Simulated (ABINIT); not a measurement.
# SnS (Pnma): bands and cutoff in G0W0 with ABINIT, part 2 of 2

What does each rung of G0W0 on SnS (Pnma) cost, and what does it buy?

ABINIT 10.8.3; PBE and many-body steps on it, plane waves. Known limits of the many-body steps: not at the basis limit; no spin-orbit coupling; coarse k mesh.

So far. Step 3 (Screening, 1×2×2 mesh, 139 bands, screening to 68.6 eV): Local fields lower ε∞ by 14 %. On a Γ-centred mesh this coarse the value itself is usually too large, while a short band sum pulls it down. Step 4 (139 bands, 68.6 eV): The gap on the mesh goes from 1.03 eV to 1.22 eV, a correction of +0.19 eV.

### Step 6. 182 bands, 90.6 eV

This step: G0W0 on PBE, plane waves, norm-conserving pseudopotentials.

run.abi

```
acell 3*1.0 Angstrom
rprim 
  11.200000000000 0.000000000000 0.000000000000
  0.000000000000 3.987000000000 0.000000000000
  0.000000000000 0.000000000000 4.334000000000
ntypat 2
znucl 50 16
natom 8
typat 1 1 1 1 2 2 2 2
xred 
  0.119400000000 0.250000000000 0.119800000000
  0.380600000000 0.750000000000 0.619800000000
  0.619400000000 0.250000000000 0.380200000000
  0.880600000000 0.750000000000 0.880200000000
  0.850800000000 0.250000000000 0.479300000000
  0.649200000000 0.750000000000 0.979300000000
  0.350800000000 0.250000000000 0.020700000000
  0.149200000000 0.750000000000 0.520700000000
pp_dirpath "pseudos"
pseudos "Sn.upf, S.upf"
ecut 38
ngkpt 1 2 2
nshiftk 1
shiftk 0 0 0
kptopt 1
chksymbreak 0
istwfk *1
occopt 1
irdwfk 1
optdriver 4
nband 182
gwcalctyp 0
ecutsigx 38
symsigma 1
nkptgw 4
kptgw 
  0.0000000000 0.0000000000 0.5000000000
  0.0000000000 0.0000000000 0.0000000000
  0.0000000000 0.5000000000 0.0000000000
  0.0000000000 0.5000000000 0.5000000000
bdgw 
  55 58
  55 58
  55 58
  55 58
ecuteps 3.33
irdscr 1
ppmodel 1
indata_prefix "in"
outdata_prefix "out"
tmpdata_prefix "tmp"
```

Started as:

```
$ OMP_NUM_THREADS=1 mpirun -n 4 abinit run.abi > log
```

Numbers of over 12 decimals in the logs are rounded to 6 here.

What it wrote:

```text
.Version 10.8.3 of ABINIT. v10.8.2 released Aug 2026.

 Symmetries : space group Pn m a (# 62); Bravais oP (primitive ortho.)
[... echo of the input left out ...]
== DATASET  1 ==================================================================
-   mpi_nproc: 4, omp_nthreads: 1 (-1 if OMP is not activated)

--- !DatasetInfo
iteration_state: {dtset: 1, }
dimensions: {natom: 8, nkpt: 4, mband: 182, nsppol: 1, nspinor: 1, nspden: 1, mpw: 14641, }
cutoff_energies: {ecut:  38.0, pawecutdg:  -1.0, }
electrons: {nelect:   1.12000000E+02, charge:   0.00000000E+00, occopt:   1.00000000E+00, tsmear:   1.00000000E-02, }

 SIGMA: Calculation of the GW corrections

 Based on a program developped by R.W. Godby, V. Olevano, G. Onida, and L. Reining.
 Incorporated in ABINIT by V. Olevano, G.-M. Rignanese, and M. Torrent.
.Using double precision arithmetic ; gwpc =  8

[... cell and pseudopotentials left out ...]
--------------------------------------------------------------------------------

 ==== K-mesh for the wavefunctions ====
 Number of points in the irreducible wedge :     4
[... list of points left out ...]
 Together with  8 symmetry operations and time-reversal symmetry
 yields     4 points in the full Brillouin Zone.

 ==== Q-mesh for screening function ====
 Number of points in the irreducible wedge :     4
[... list of points left out ...]
 Together with  8 symmetry operations and time-reversal symmetry
 yields     4 points in the full Brillouin Zone.

 vcoul_init : cutoff-mode = AUXILIARY_FUNCTION
 q-points for optical limit:   1
     1)      0.000010    0.000020    0.000030
 setmesh: FFT mesh size selected  =   128x   50x   54
          total number of points  =       345600

 Number of electrons calculated from density =  112.0000; Expected =  112.0000
[...]
55   6.424 -13.148 -14.488   1.493   0.777  -0.287 -13.029   0.119   6.543
       56   6.424 -13.148 -14.488   1.493   0.777  -0.287 -13.029   0.119   6.543
       57   8.019 -11.364  -7.460  -3.478   0.788  -0.268 -11.028   0.336   8.354
[...]
--- !SelfEnergy_ee
iteration_state: {dtset: 1, }
kpoint     : [   0.000,    0.000,    0.000, ]
spin       : 1
KS_gap     :    1.475
QP_gap     :    1.812
Delta_QP_KS:    0.337
data: !SigmaeeData |
     Band     E0 <VxcDFT>   SigX SigC(E0)      Z dSigC/dE  Sig(E)    E-E0       E
[...]
--- !SelfEnergy_ee
iteration_state: {dtset: 1, }
kpoint     : [   0.000,    0.500,    0.000, ]
spin       : 1
KS_gap     :    2.206
QP_gap     :    2.511
Delta_QP_KS:    0.304
data: !SigmaeeData |
     Band     E0 <VxcDFT>   SigX SigC(E0)      Z dSigC/dE  Sig(E)    E-E0       E
[...]
--- !SelfEnergy_ee
iteration_state: {dtset: 1, }
kpoint     : [   0.000,    0.500,    0.500, ]
spin       : 1
KS_gap     :    4.271
QP_gap     :    4.833
Delta_QP_KS:    0.561
data: !SigmaeeData |
     Band     E0 <VxcDFT>   SigX SigC(E0)      Z dSigC/dE  Sig(E)    E-E0       E
[...]
57   9.317 -11.489  -7.286  -3.689   0.786  -0.272 -11.085   0.404   9.722
       58   9.317 -11.489  -7.286  -3.689   0.786  -0.272 -11.085   0.404   9.722

 New Fermi energy :        2.628675E-01 Ha ,    7.152989E+00 eV

 === QP Band Gaps ===
  >>>> For spin  1
   Minimum direct gap =   1.8114 [eV], located at k-point      :   0.0000  0.0000  0.5000
   Fundamental gap    =   1.2202 [eV], Top of valence bands at :   0.0000  0.0000  0.5000
                                       Bottom of conduction at :   0.0000  0.0000  0.0000

== END DATASET(S) ==============================================================
================================================================================

 -outvars: echo values of variables after computation  --------
           etotal      0.0000000000E+00
            nband         182
             nkpt           4
          spgroup          62
 [... the other variables as echoed above ...]

 Calculation completed.
```

It took 26 s on 4 MPI ranks of Arm Neoverse V2, shared host; peak memory 2.2 GiB.

This step gave:

```
G0W0 gap on the mesh                         : 1.220 eV
starting gap on the mesh                     : 1.028 eV
k of the valence top                         : 0, 0, 0.5
k of the conduction bottom                   : 0, 0, 0
Z at the valence top                         : 0.777
Z at the conduction bottom                   : 0.795
least direct G0W0 gap on the computed points : 1.811 eV
```

Against G0W0 in ABINIT (1×2×2 mesh, 139 bands, screening to 68.6 eV, Godby-Needs plasmon pole), the gap moves by +0.003 eV.

### Step 7. Screening, 1×2×2 mesh, 251 bands, screening to 120.8 eV

This step: RPA screening on PBE, plane waves, norm-conserving pseudopotentials.

run.abi, as its differences from that of step 6:

```diff
@@ -29,21 +29,8 @@
 irdwfk 1
-optdriver 4
-nband 182
-gwcalctyp 0
-ecutsigx 38
-symsigma 1
-nkptgw 4
-kptgw 
-  0.0000000000 0.0000000000 0.5000000000
-  0.0000000000 0.0000000000 0.0000000000
-  0.0000000000 0.5000000000 0.0000000000
-  0.0000000000 0.5000000000 0.5000000000
-bdgw 
-  55 58
-  55 58
-  55 58
-  55 58
-ecuteps 3.33
-irdscr 1
-ppmodel 1
+optdriver 3
+nband 251
+ecuteps 4.44
+inclvkb 2
+awtr 1
+symchi 1
 indata_prefix "in"
```

What it wrote:

```text
.Version 10.8.3 of ABINIT. v10.8.2 released Aug 2026.

 Symmetries : space group Pn m a (# 62); Bravais oP (primitive ortho.)
[... echo of the input left out ...]
== DATASET  1 ==================================================================
-   mpi_nproc: 4, omp_nthreads: 1 (-1 if OMP is not activated)

--- !DatasetInfo
iteration_state: {dtset: 1, }
dimensions: {natom: 8, nkpt: 4, mband: 251, nsppol: 1, nspinor: 1, nspden: 1, mpw: 14641, }
cutoff_energies: {ecut:  38.0, pawecutdg:  -1.0, }
[...]
--------------------------------------------------------------------------------
[... chi0 elements left out ...]
 For q-point:  0.000010 0.000020 0.000030
  dielectric constant =  16.6181
  dielectric constant without local fields =  19.3037

  Average fulfillment of the sum rule on Im[epsilon] for q-point    1 :     53.61  [%]
[... wings left out ...]
  q-point number  2        q = ( 0.000000, 0.500000, 0.000000) [r.l.u.]
--------------------------------------------------------------------------------
[... chi0 elements left out ...]
  Average fulfillment of the sum rule on Im[epsilon] for q-point    2 :     52.65  [%]

 [... 2 further q-points ...]
```

Run time: 3.7 min. Hardware: 4 MPI ranks; peak memory 3.1 GiB; 15 min of CPU time.

This step gave:

```
ε∞ with local fields, on this mesh, along the program's q direction : 16.62
the same without local fields                                       : 19.30
plasma frequency                                                    : 28.25 eV
plane waves in the screening matrix                                 : 589
```

### Step 8. 251 bands, 120.8 eV

This step: G0W0 on PBE, plane waves, norm-conserving pseudopotentials.

run.abi, as its differences from that of step 7:

```diff
@@ -29,8 +29,21 @@
 irdwfk 1
-optdriver 3
+optdriver 4
 nband 251
+gwcalctyp 0
+ecutsigx 38
+symsigma 1
+nkptgw 4
+kptgw 
+  0.0000000000 0.0000000000 0.5000000000
+  0.0000000000 0.0000000000 0.0000000000
+  0.0000000000 0.5000000000 0.0000000000
+  0.0000000000 0.5000000000 0.5000000000
+bdgw 
+  55 58
+  55 58
+  55 58
+  55 58
 ecuteps 4.44
-inclvkb 2
-awtr 1
-symchi 1
+irdscr 1
+ppmodel 1
 indata_prefix "in"
```

What it wrote:

```text
.Version 10.8.3 of ABINIT. v10.8.2 released Aug 2026.

 Symmetries : space group Pn m a (# 62); Bravais oP (primitive ortho.)
[... echo of the input left out ...]
== DATASET  1 ==================================================================
-   mpi_nproc: 4, omp_nthreads: 1 (-1 if OMP is not activated)

--- !DatasetInfo
iteration_state: {dtset: 1, }
dimensions: {natom: 8, nkpt: 4, mband: 251, nsppol: 1, nspinor: 1, nspden: 1, mpw: 14641, }
cutoff_energies: {ecut:  38.0, pawecutdg:  -1.0, }
[...]
Minimum direct gap =   1.8427 [eV], located at k-point      :   0.0000  0.0000  0.5000
   Fundamental gap    =   1.2619 [eV], Top of valence bands at :   0.0000  0.0000  0.5000
                                       Bottom of conduction at :   0.0000  0.0000  0.0000

== END DATASET(S) ==============================================================
================================================================================

 -outvars: echo values of variables after computation  --------
           etotal      0.0000000000E+00
            nband         251
             nkpt           4
          spgroup          62
 [... the other variables as echoed above ...]

 Calculation completed.
```

The job ended after 64 s (4 MPI ranks; peak memory 2.5 GiB; 4.2 min of CPU time).

This step gave:

```yaml
g0w0_gap_on_the_mesh: 1.262 eV
starting_gap_on_the_mesh: 1.028 eV
k_of_the_valence_top: 0, 0, 0.5
k_of_the_conduction_bottom: 0, 0, 0
least_direct_g0w0_gap_on_the_computed_points: 1.843 eV
```

Against G0W0 in ABINIT (1×2×2 mesh, 182 bands, screening to 90.6 eV, Godby-Needs plasmon pole), the gap moves by +0.042 eV.

### Step 9. Screening, 1×2×2 mesh, 345 bands, screening to 157 eV

This step: RPA screening on PBE, plane waves, norm-conserving pseudopotentials.

run.abi, as its differences from that of step 8:

```diff
@@ -29,21 +29,8 @@
 irdwfk 1
-optdriver 4
-nband 251
-gwcalctyp 0
-ecutsigx 38
-symsigma 1
-nkptgw 4
-kptgw 
-  0.0000000000 0.0000000000 0.5000000000
-  0.0000000000 0.0000000000 0.0000000000
-  0.0000000000 0.5000000000 0.0000000000
-  0.0000000000 0.5000000000 0.5000000000
-bdgw 
-  55 58
-  55 58
-  55 58
-  55 58
-ecuteps 4.44
-irdscr 1
-ppmodel 1
+optdriver 3
+nband 345
+ecuteps 5.77
+inclvkb 2
+awtr 1
+symchi 1
 indata_prefix "in"
```

What it wrote:

```text
.Version 10.8.3 of ABINIT. v10.8.2 released Aug 2026.

 Symmetries : space group Pn m a (# 62); Bravais oP (primitive ortho.)
[... echo of the input left out ...]
== DATASET  1 ==================================================================
-   mpi_nproc: 4, omp_nthreads: 1 (-1 if OMP is not activated)

--- !DatasetInfo
iteration_state: {dtset: 1, }
dimensions: {natom: 8, nkpt: 4, mband: 345, nsppol: 1, nspinor: 1, nspden: 1, mpw: 14641, }
cutoff_energies: {ecut:  38.0, pawecutdg:  -1.0, }
[...]
--------------------------------------------------------------------------------
[... chi0 elements left out ...]
 For q-point:  0.000010 0.000020 0.000030
  dielectric constant =  16.6272
  dielectric constant without local fields =  19.3171

  Average fulfillment of the sum rule on Im[epsilon] for q-point    1 :     64.02  [%]
[... wings left out ...]
  q-point number  2        q = ( 0.000000, 0.500000, 0.000000) [r.l.u.]
--------------------------------------------------------------------------------
[... chi0 elements left out ...]
  Average fulfillment of the sum rule on Im[epsilon] for q-point    2 :     63.25  [%]

 [... 2 further q-points ...]
```

Elapsed: 6 min, on 4 MPI ranks; peak memory 4 GiB; 24 min of CPU time.

Numbers from this step:

```
ε∞ with local fields, on this mesh, along the program's q direction : 16.63
the same without local fields                                       : 19.32
plasma frequency                                                    : 28.25 eV
plane waves in the screening matrix                                 : 843
```

### Step 10. 345 bands, 157 eV

This step: G0W0 on PBE, plane waves, norm-conserving pseudopotentials.

run.abi, as its differences from that of step 9:

```diff
@@ -29,8 +29,21 @@
 irdwfk 1
-optdriver 3
+optdriver 4
 nband 345
+gwcalctyp 0
+ecutsigx 38
+symsigma 1
+nkptgw 4
+kptgw 
+  0.0000000000 0.0000000000 0.5000000000
+  0.0000000000 0.0000000000 0.0000000000
+  0.0000000000 0.5000000000 0.0000000000
+  0.0000000000 0.5000000000 0.5000000000
+bdgw 
+  55 58
+  55 58
+  55 58
+  55 58
 ecuteps 5.77
-inclvkb 2
-awtr 1
-symchi 1
+irdscr 1
+ppmodel 1
 indata_prefix "in"
```

What it wrote:

```text
.Version 10.8.3 of ABINIT. v10.8.2 released Aug 2026.

 Symmetries : space group Pn m a (# 62); Bravais oP (primitive ortho.)
[... echo of the input left out ...]
== DATASET  1 ==================================================================
-   mpi_nproc: 4, omp_nthreads: 1 (-1 if OMP is not activated)

--- !DatasetInfo
iteration_state: {dtset: 1, }
dimensions: {natom: 8, nkpt: 4, mband: 345, nsppol: 1, nspinor: 1, nspden: 1, mpw: 14641, }
cutoff_energies: {ecut:  38.0, pawecutdg:  -1.0, }
[...]
Minimum direct gap =   1.8808 [eV], located at k-point      :   0.0000  0.0000  0.5000
   Fundamental gap    =   1.3033 [eV], Top of valence bands at :   0.0000  0.0000  0.5000
                                       Bottom of conduction at :   0.0000  0.0000  0.0000

== END DATASET(S) ==============================================================
================================================================================

 -outvars: echo values of variables after computation  --------
           etotal      0.0000000000E+00
            nband         345
             nkpt           4
          spgroup          62
 [... the other variables as echoed above ...]

 Calculation completed.
```

It took 2.8 min on 4 MPI ranks; peak memory 3.4 GiB; 11 min of CPU time.

This step gave:

```
G0W0 gap on the mesh                         : 1.304 eV
starting gap on the mesh                     : 1.028 eV
k of the valence top                         : 0, 0, 0.5
k of the conduction bottom                   : 0, 0, 0
least direct G0W0 gap on the computed points : 1.881 eV
```

Against G0W0 in ABINIT (1×2×2 mesh, 251 bands, screening to 120.8 eV, Godby-Needs plasmon pole), the gap moves by +0.042 eV.

### Step 11. Screening, 1×2×2 mesh, 475 bands, screening to 201.4 eV

This step: RPA screening on PBE, plane waves, norm-conserving pseudopotentials.

run.abi, as its differences from that of step 10:

```diff
@@ -29,21 +29,8 @@
 irdwfk 1
-optdriver 4
-nband 345
-gwcalctyp 0
-ecutsigx 38
-symsigma 1
-nkptgw 4
-kptgw 
-  0.0000000000 0.0000000000 0.5000000000
-  0.0000000000 0.0000000000 0.0000000000
-  0.0000000000 0.5000000000 0.0000000000
-  0.0000000000 0.5000000000 0.5000000000
-bdgw 
-  55 58
-  55 58
-  55 58
-  55 58
-ecuteps 5.77
-irdscr 1
-ppmodel 1
+optdriver 3
+nband 475
+ecuteps 7.4
+inclvkb 2
+awtr 1
+symchi 1
 indata_prefix "in"
```

What it wrote:

```text
.Version 10.8.3 of ABINIT. v10.8.2 released Aug 2026.

 Symmetries : space group Pn m a (# 62); Bravais oP (primitive ortho.)
[... echo of the input left out ...]
== DATASET  1 ==================================================================
-   mpi_nproc: 4, omp_nthreads: 1 (-1 if OMP is not activated)

--- !DatasetInfo
iteration_state: {dtset: 1, }
dimensions: {natom: 8, nkpt: 4, mband: 475, nsppol: 1, nspinor: 1, nspden: 1, mpw: 14641, }
cutoff_energies: {ecut:  38.0, pawecutdg:  -1.0, }
[...]
--------------------------------------------------------------------------------
[... chi0 elements left out ...]
 For q-point:  0.000010 0.000020 0.000030
  dielectric constant =  16.6365
  dielectric constant without local fields =  19.3239

  Average fulfillment of the sum rule on Im[epsilon] for q-point    1 :     73.07  [%]
[... wings left out ...]
  q-point number  2        q = ( 0.000000, 0.500000, 0.000000) [r.l.u.]
--------------------------------------------------------------------------------
[... chi0 elements left out ...]
  Average fulfillment of the sum rule on Im[epsilon] for q-point    2 :     72.31  [%]

 [... 2 further q-points ...]
```

It took 11 min on 4 MPI ranks; peak memory 5.6 GiB.

Numbers from this step:

```yaml
eps_infinity_with_local_fields_on_this_mesh_along_the_program_s_q_direction: 16.64
the_same_without_local_fields: 19.32
plasma_frequency: 28.25 eV
plane_waves_in_the_screening_matrix: 1239
```

### Step 12. 475 bands, 201.4 eV

This step: G0W0 on PBE, plane waves, norm-conserving pseudopotentials.

run.abi, as its differences from that of step 11:

```diff
@@ -29,8 +29,21 @@
 irdwfk 1
-optdriver 3
+optdriver 4
 nband 475
+gwcalctyp 0
+ecutsigx 38
+symsigma 1
+nkptgw 4
+kptgw 
+  0.0000000000 0.0000000000 0.5000000000
+  0.0000000000 0.0000000000 0.0000000000
+  0.0000000000 0.5000000000 0.0000000000
+  0.0000000000 0.5000000000 0.5000000000
+bdgw 
+  55 58
+  55 58
+  55 58
+  55 58
 ecuteps 7.4
-inclvkb 2
-awtr 1
-symchi 1
+irdscr 1
+ppmodel 1
 indata_prefix "in"
```

What it wrote:

```text
.Version 10.8.3 of ABINIT. v10.8.2 released Aug 2026.

 Symmetries : space group Pn m a (# 62); Bravais oP (primitive ortho.)
[... echo of the input left out ...]
== DATASET  1 ==================================================================
-   mpi_nproc: 4, omp_nthreads: 1 (-1 if OMP is not activated)

--- !DatasetInfo
iteration_state: {dtset: 1, }
dimensions: {natom: 8, nkpt: 4, mband: 475, nsppol: 1, nspinor: 1, nspden: 1, mpw: 14641, }
cutoff_energies: {ecut:  38.0, pawecutdg:  -1.0, }
[...]
Minimum direct gap =   1.9006 [eV], located at k-point      :   0.0000  0.0000  0.5000
   Fundamental gap    =   1.3383 [eV], Top of valence bands at :   0.0000  0.0000  0.5000
                                       Bottom of conduction at :   0.0000  0.0000  0.0000

== END DATASET(S) ==============================================================
================================================================================

 -outvars: echo values of variables after computation  --------
           etotal      0.0000000000E+00
            nband         475
             nkpt           4
          spgroup          62
 [... the other variables as echoed above ...]

 Calculation completed.
```

Elapsed: 7.5 min, on 4 MPI ranks; peak memory 5.5 GiB.

Numbers from this step:

```yaml
g0w0_gap_on_the_mesh: 1.339 eV
starting_gap_on_the_mesh: 1.028 eV
k_of_the_valence_top: 0, 0, 0.5
k_of_the_conduction_bottom: 0, 0, 0
least_direct_g0w0_gap_on_the_computed_points: 1.901 eV
```

Against G0W0 in ABINIT (1×2×2 mesh, 345 bands, screening to 157 eV, Godby-Needs plasmon pole), the gap moves by +0.035 eV.

### Step 13. The runs together

Times are wall times on 4 MPI ranks of Arm Neoverse V2, shared host, good to a factor of about two. A run's time includes the screening step that it read.

```
                run   mesh  bands  screening cutoff (eV)  DFT gap (eV)  gap on the mesh (eV)  direct (eV)  ε∞ used     time
 139 bands, 68.6 eV  1×2×2    139                   68.6         1.028                 1.217        1.812    16.61  1.7 min
 182 bands, 90.6 eV  1×2×2    182                   90.6         1.028                 1.220        1.811    16.62  2.8 min
251 bands, 120.8 eV  1×2×2    251                  120.8         1.028                 1.262        1.843    16.62  4.8 min
  345 bands, 157 eV  1×2×2    345                    157         1.028                 1.304        1.881    16.63  8.8 min
475 bands, 201.4 eV  1×2×2    475                  201.4         1.028                 1.339        1.901    16.64   18 min
```

### Step 14. Outcome

```json
{
  "139 bands, 68.6 eV": "1.217 eV",
  "182 bands, 90.6 eV": "1.220 eV",
  "251 bands, 120.8 eV": "1.262 eV",
  "345 bands, 157 eV": "1.304 eV",
  "475 bands, 201.4 eV": "1.339 eV",
  "known limits": "not at the basis limit; no spin-orbit coupling; coarse k mesh"
}
```

From the first rung to the last the gap moves by +0.12 eV for 11 times the time. A denser mesh or path gives a starting gap of 0.84 eV: the GW mesh misses a band edge, so its gaps are not the fundamental one. The 1×2×2 mesh is coarse for this cell, which bears on the long-range parts of exchange and screening. The many-body steps are scalar-relativistic: spin-orbit coupling is not in them.

[Paths, hosts, dates, memory and timing lines, banners, echoed tables and standing remarks are left out of the program output.]

[Logs are printed without paths, hosts, clocks, repeated set-up lines and the standing remarks that a program may print on its own settings, such as how far it seeks lower states.]

[Runs of the session that timed out or met a known fault of the program may be left out.]

[Hosts, paths, dates, database ids (printed as entryN), source tags and the programs' standing remarks are cut or masked in the printed files.]

[G0W0 gaps are taken among the corrected bands and points alone; a level outside them can change the order at an edge.]

[Where the unnamed code stands beside ABINIT at settings called matched, ABINIT's density can come from a denser mesh and the files from another edition; pairs whose starting gaps differed by over 0.03 eV were left out, so agreement reads better than it is.]
